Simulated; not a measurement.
# Meshes and cutoff for the phonons of LiO2 (Fm-3m), part 2 of 2

How do the frequencies of LiO2 (Fm-3m) move with q mesh, k mesh and cutoff?

DFT PBE, scalar-relativistic, plane waves, PAW; PAW set soft_1.

So far, highest frequency on the path or at a solved wavevector (cm⁻¹): step 3 (phonons on a q mesh) 508; step 5 (k-mesh 18×18×18, q mesh 3×3×3) 505; step 8 (k-mesh 12×12×12, q mesh 2×2×2) 507; step 9 (q mesh 2×2×2) 508; step 15 (cutoff 360 eV, q mesh 2×2×2) 507. The relaxed cell has a = 4.636 Å (conventional setting).

## Step 16: Another cutoff, cutoff 550 eV, q mesh 2×2×2

The cutoff is set to 550 eV on a small fixed q mesh.

Contents of input.yaml:

```yaml
crystal:
  lattice:
    - [0.0, 2.3179693984, 2.3179693984]
    - [2.3179693984, 0.0, 2.3179693984]
    - [2.3179693984, 2.3179693984, 0.0]
  atoms:
    - { symbol: Li, position: [0.0, 0.0, 0.0] }
    - { symbol: O, position: [0.25, 0.25, 0.25] }
    - { symbol: O, position: [0.75, 0.75, 0.75] }
kpoints:
  mp_grid: { grid: [16, 16, 16] }
hamiltonian:
  xc: pbe
  pseudopotentials: { kind: paw, paw: { folder: soft_1 } }
scf:
  occupations: { method: methfessel_paxton, width: 0.2 }
output:
  eigenvalues: true
phonons:
  method: dfpt
  qmesh: [2, 2, 2]
  temperatures: { t_max: 1000, t_step: 50 }
  qpath:
    path:
      - [[0.0, 0.0, 0.0], [0.5, 0.0, 0.5], [0.625, 0.25, 0.625]]
      - [[0.375, 0.375, 0.75], [0.0, 0.0, 0.0], [0.5, 0.5, 0.5], [0.5, 0.25, 0.75], [0.5, 0.0, 0.5]]
    npoints: 10
basis:
  ecutwfc: 550
```

Launch:

```console
dft run input.yaml --threads 4 --pin off --max-ram 10240MiB --backend cpu --events-out ev --progress --plain --runs-dir out
```

Run time: 1.7 min. Hardware: 4 threads of Arm Neoverse N1, shared host; peak memory 1.3 GiB.

Frequencies (cm⁻¹) solved at each irreducible wavevector; negative means imaginary. Frequencies by wavevector, by row:

| q in reciprocal lattice units | star | mode 1 | mode 2 | mode 3 | mode 4 | mode 5 | mode 6 | mode 7 | mode 8 | mode 9 |
| --- | --- | --- | --- | --- | --- | --- | --- | --- | --- | --- |
| 0 0 0 | 1 | 0 | 0 | 0 | 368.2 | 368.2 | 368.2 | 454.6 | 454.6 | 454.6 |
| 0 0 -0.5 | 4 | -370.8 | -370.8 | -323.7 | -323.7 | -66.3 | 277.7 | 463.9 | 463.9 | 501.6 |
| 0 -0.5 -0.5 | 3 | 199 | 199 | 275.6 | 275.6 | 279.5 | 339.8 | 432 | 508.5 | 508.5 |

The highest optical mode at the zone centre (no LO-TO term) is 454.6 cm⁻¹, +0.4 cm⁻¹ against the base run.

## Step 17: Cost and result by level

Times are for 4 threads of Arm Neoverse N1, shared host. The runs compared:

| no. | run | lowest frequency on the path (cm⁻¹) | zero point energy (eV/cell) | share of modes left out | highest frequency on the path or at a solved wavevector (cm⁻¹) | highest optical mode at the zone centre (no LO-TO term) (cm⁻¹) | time | memory (GiB) |
| --- | --- | --- | --- | --- | --- | --- | --- | --- |
| 1 | dispersion | -370.3 | 0.1390 | 0.2466 | 508.3 | 454.2 | 8.2 min | 3.1 |
| 2 | q series | -370.3 | 0.1274 | 0.3096 | 508.3 | 454.2 | 68 s | 1.1 |
| 3 | q series | -326.7 | 0.1378 | 0.2502 | 504.7 | 453.8 | 4.9 min | 2.4 |
| 4 | cut series | -373.6 | 0.1253 | 0.3217 | 506.9 | 454.4 | 65 s | 0.94 |
| 5 | cut series | -370.8 | 0.1274 | 0.3109 | 508.5 | 454.6 | 1.7 min | 1.3 |

The runs together. The phonon density of states by wavenumber; read off at these points; values in 1/cm⁻¹/cell:

| wavenumber (cm⁻¹) | dispersion | q series (2) | q series (3) | cut series (4) | cut series (5) |
| --- | --- | --- | --- | --- | --- |
| -375.0 | 0 | 0 | - | 2.9e-4 | 0 |
| -350.0 | 0.00451 | 0.00400 | - | 0.00447 | 0.00406 |
| -325.0 | 0.00488 | 0.00752 | 0.00151 | 0.00785 | 0.00754 |
| -300.0 | 0.00599 | 0.00884 | 0.00788 | 0.00914 | 0.00887 |
| -275.0 | 0.00903 | 0.00951 | 0.00861 | 0.00984 | 0.00953 |
| -250.0 | 0.00967 | 0.0100 | 0.00795 | 0.0104 | 0.0101 |
| -225.0 | 0.0122 | 0.0107 | 0.00871 | 0.0112 | 0.0107 |
| -200.0 | 0.00822 | 0.0119 | 0.0105 | 0.0128 | 0.0120 |
| -175.0 | 0.00661 | 0.0128 | 0.00998 | 0.0127 | 0.0128 |
| -150.0 | 0.00579 | 0.0108 | 0.00911 | 0.0108 | 0.0108 |
| -125.0 | 0.00513 | 0.00839 | 0.00828 | 0.00821 | 0.00836 |
| -100.0 | 0.00505 | 0.00558 | 0.00591 | 0.00549 | 0.00555 |
| -75.0 | 0.00417 | 0.00385 | 0.00418 | 0.00407 | 0.00386 |
| -50.0 | 0.00334 | 0.00321 | 0.00317 | 0.00334 | 0.00323 |
| -25.0 | 0.0032 | 0.00293 | 0.00292 | 0.00301 | 0.00293 |
| 0.0 | 0.00325 | 0.00292 | 0.00294 | 0.00298 | 0.00292 |
| 25.0 | 0.00335 | 0.00303 | 0.00315 | 0.00311 | 0.00303 |
| 50.0 | 0.00400 | 0.00348 | 0.00374 | 0.00358 | 0.00347 |
| 75.0 | 0.00551 | 0.00475 | 0.00565 | 0.00469 | 0.00473 |
| 100.0 | 0.00705 | 0.00699 | 0.00805 | 0.00729 | 0.00699 |
| 125.0 | 0.00955 | 0.0105 | 0.00973 | 0.0100 | 0.0106 |
| 150.0 | 0.0117 | 0.0120 | 0.0110 | 0.0113 | 0.0119 |
| 175.0 | 0.0124 | 0.0157 | 0.0118 | 0.0164 | 0.0158 |
| 200.0 | 0.0126 | 0.0132 | 0.0115 | 0.0126 | 0.0132 |
| 225.0 | 0.0132 | 0.0152 | 0.0155 | 0.0181 | 0.0153 |
| 250.0 | 0.0255 | 0.0196 | 0.0279 | 0.0201 | 0.0196 |
| 265.0 | 0.0301 | 0.0215 | 0.0324 | 0.0228 | 0.0216 |
| 275.0 | 0.0260 | 0.0201 | 0.0165 | 0.00732 | 0.0197 |
| 300.0 | 0.00818 | 0.00355 | 0.00963 | 0.00319 | 0.00353 |
| 325.0 | 0.00623 | 0.00206 | 0.00503 | 0.00181 | 0.00205 |
| 350.0 | 0.00453 | 6.1e-4 | 0.0029 | 4.4e-4 | 6.1e-4 |
| 375.0 | 0 | 0 | 8.2e-4 | 0 | 0 |
| 400.0 | 0 | 0 | 0 | 0 | 0 |
| 425.0 | 0 | 0 | 3.0e-5 | 0 | 0 |
| 450.0 | 0.0192 | 0.0262 | 0.0169 | 0.0264 | 0.0257 |
| 475.0 | 0.0459 | 0.0515 | 0.0518 | 0.0523 | 0.0518 |
| 495.0 | 0.0935 | 0.0744 | 0.0969 | 0.0767 | 0.0732 |
| 500.0 | 0.0572 | 0.0506 | 0.0556 | 0.0486 | 0.0512 |

The runs together, line Li. Partial phonon density of states, Li against wavenumber; read off at these points; values in 1/cm⁻¹/cell:

| wavenumber (cm⁻¹) | dispersion | q series (2) | q series (3) | cut series (4) | cut series (5) |
| --- | --- | --- | --- | --- | --- |
| -375.0 | 5.0e-5 | 4.8e-5 | - | 8.8e-5 | 5.4e-5 |
| -350.0 | 4.9e-4 | 4.4e-4 | - | 4.9e-4 | 4.4e-4 |
| -325.0 | 6.1e-4 | 8.0e-4 | 2.3e-4 | 8.2e-4 | 8.1e-4 |
| -300.0 | 5.8e-4 | 8.2e-4 | 9.6e-4 | 8.6e-4 | 8.2e-4 |
| -275.0 | 6.2e-4 | 8.2e-4 | 0.00107 | 8.5e-4 | 8.2e-4 |
| -250.0 | 8.6e-4 | 8.9e-4 | 9.6e-4 | 9.2e-4 | 8.9e-4 |
| -225.0 | 0.00106 | 8.5e-4 | 0.00108 | 9.2e-4 | 8.5e-4 |
| -200.0 | 8.9e-4 | 0.00104 | 1.0e-3 | 0.00104 | 0.00104 |
| -175.0 | 7.2e-4 | 0.00122 | 0.00102 | 0.00119 | 0.00121 |
| -150.0 | 5.8e-4 | 0.00118 | 9.8e-4 | 0.00104 | 0.00117 |
| -125.0 | 8.7e-4 | 8.7e-4 | 7.3e-4 | 8.9e-4 | 8.9e-4 |
| -100.0 | 4.9e-4 | 6.7e-4 | 7.6e-4 | 6.7e-4 | 6.5e-4 |
| -75.0 | 6.3e-4 | 5.6e-4 | 7.3e-4 | 5.9e-4 | 5.4e-4 |
| -50.0 | 6.3e-4 | 4.0e-4 | 4.8e-4 | 3.6e-4 | 4.2e-4 |
| -25.0 | 1.7e-4 | 1.6e-4 | 1.1e-4 | 2.6e-4 | 1.7e-4 |
| 0.0 | 3.0e-5 | 5.6e-5 | 3.2e-5 | 4.6e-5 | 9.6e-5 |
| 25.0 | 4.8e-4 | 2.1e-4 | 2.6e-4 | 1.3e-4 | 1.9e-4 |
| 50.0 | 5.1e-4 | 4.4e-4 | 3.7e-4 | 4.9e-4 | 4.4e-4 |
| 75.0 | 8.5e-4 | 6.7e-4 | 9.6e-4 | 6.6e-4 | 6.8e-4 |
| 100.0 | 0.00112 | 0.00104 | 0.00128 | 0.00119 | 0.00105 |
| 125.0 | 0.00137 | 0.00123 | 0.00155 | 0.00123 | 0.00121 |
| 150.0 | 0.00172 | 0.00180 | 0.00160 | 0.00135 | 0.00178 |
| 175.0 | 0.00165 | 0.00133 | 0.00151 | 0.00120 | 0.00132 |
| 200.0 | 0.00175 | 8.1e-4 | 0.00136 | 6.5e-4 | 7.9e-4 |
| 225.0 | 0.00107 | 0.00107 | 0.00138 | 0.00110 | 0.00106 |
| 250.0 | 0.00175 | 9.3e-4 | 0.00136 | 9.0e-4 | 9.2e-4 |
| 275.0 | 9.5e-4 | 6.7e-4 | 9.4e-4 | 4.5e-4 | 6.6e-4 |
| 300.0 | 4.9e-4 | 1.5e-4 | 4.2e-4 | 1.4e-4 | 1.5e-4 |
| 325.0 | 3.6e-4 | 6.6e-5 | 2.1e-4 | 5.7e-5 | 6.6e-5 |
| 350.0 | 2.0e-4 | 1.9e-5 | 5.8e-5 | 9.9e-6 | 1.9e-5 |
| 375.0 | 6.1e-6 | 0 | 4.5e-6 | 0 | 0 |
| 400.0 | 0 | 0 | 0 | 0 | 0 |
| 425.0 | 9.0e-4 | 6.0e-4 | 8.6e-4 | 7.4e-4 | 5.3e-4 |
| 450.0 | 0.0167 | 0.0235 | 0.0150 | 0.0238 | 0.0230 |
| 475.0 | 0.0372 | 0.0412 | 0.0416 | 0.0420 | 0.0414 |
| 493.2 | 0.0570 | 0.0445 | 0.0582 | 0.0447 | 0.0445 |
| 500.0 | 0.0441 | 0.0394 | 0.0427 | 0.0371 | 0.0397 |
| 525.0 | 1.2e-4 | 1.4e-4 | 5.5e-5 | 1.2e-4 | 1.8e-4 |

## Step 18: Summary of results

| Property | Result |
| --- | --- |
| highest optical mode at the zone centre (no LO-TO term), k-mesh 6×6×6 | 455 cm⁻¹ |
| highest optical mode at the zone centre (no LO-TO term), k-mesh 8×8×8 | 455 cm⁻¹ |
| highest optical mode at the zone centre (no LO-TO term), k-mesh 12×12×12 | 456 cm⁻¹ |
| highest optical mode at the zone centre (no LO-TO term), k-mesh 16×16×16 | 454 cm⁻¹ |
| highest optical mode at the zone centre (no LO-TO term), k-mesh 24×24×24 | 454 cm⁻¹ |
| highest optical mode at the zone centre (no LO-TO term), cutoff 170 eV | 666 cm⁻¹ |
| highest optical mode at the zone centre (no LO-TO term), cutoff 230 eV | 456 cm⁻¹ |
| highest optical mode at the zone centre (no LO-TO term), cutoff 290 eV | 436 cm⁻¹ |
| highest optical mode at the zone centre (no LO-TO term), cutoff 360 eV | 454 cm⁻¹ |
| highest optical mode at the zone centre (no LO-TO term), cutoff 550 eV | 455 cm⁻¹ |

The base run has imaginary modes (down to 370i cm⁻¹), and the series also tests whether they stay. Over the whole q mesh series, coarse runs included, the lowest frequency on the path runs from -370.3 to -326.7 cm⁻¹; the two finest runs still differ by up to 43.6 cm⁻¹, so convergence is not shown. The k mesh changes along this series too, so part of the change is its. Over the whole k mesh series, coarse runs included, the lowest mode on the q mesh (acoustic modes at Γ apart) runs from -376.6 to -363.2 cm⁻¹; from 16×16×16 on all solved modes stay within 2.1 cm⁻¹ of the finest run (24×24×24), against a tolerance of 5.1. Over the whole cutoff series, coarse runs included, the lowest mode on the q mesh (acoustic modes at Γ apart) runs from -599.1 to -232.4 cm⁻¹; the two finest runs still differ by up to 18.3 cm⁻¹ in a solved mode, so convergence is not shown. All runs share the cell relaxed at the base settings, which is not exactly at rest under another k mesh or cutoff. With no gap, or one that is small against the smearing, the frequencies hang on the k mesh and the smearing, most of all near Kohn anomalies. The phonon runs are without spin polarisation, although the cell has an odd electron count. These are harmonic frequencies at zero temperature: anharmonic shifts, linewidths and thermal expansion are left out.

[Logs are printed without paths, hosts, clocks, repeated set-up lines and the standing remarks that a program may print on its own settings, such as how far it seeks lower states.]

[Hosts, paths, dates, database ids (printed as entryN), source tags and the programs' standing remarks are cut or masked in the printed files.]
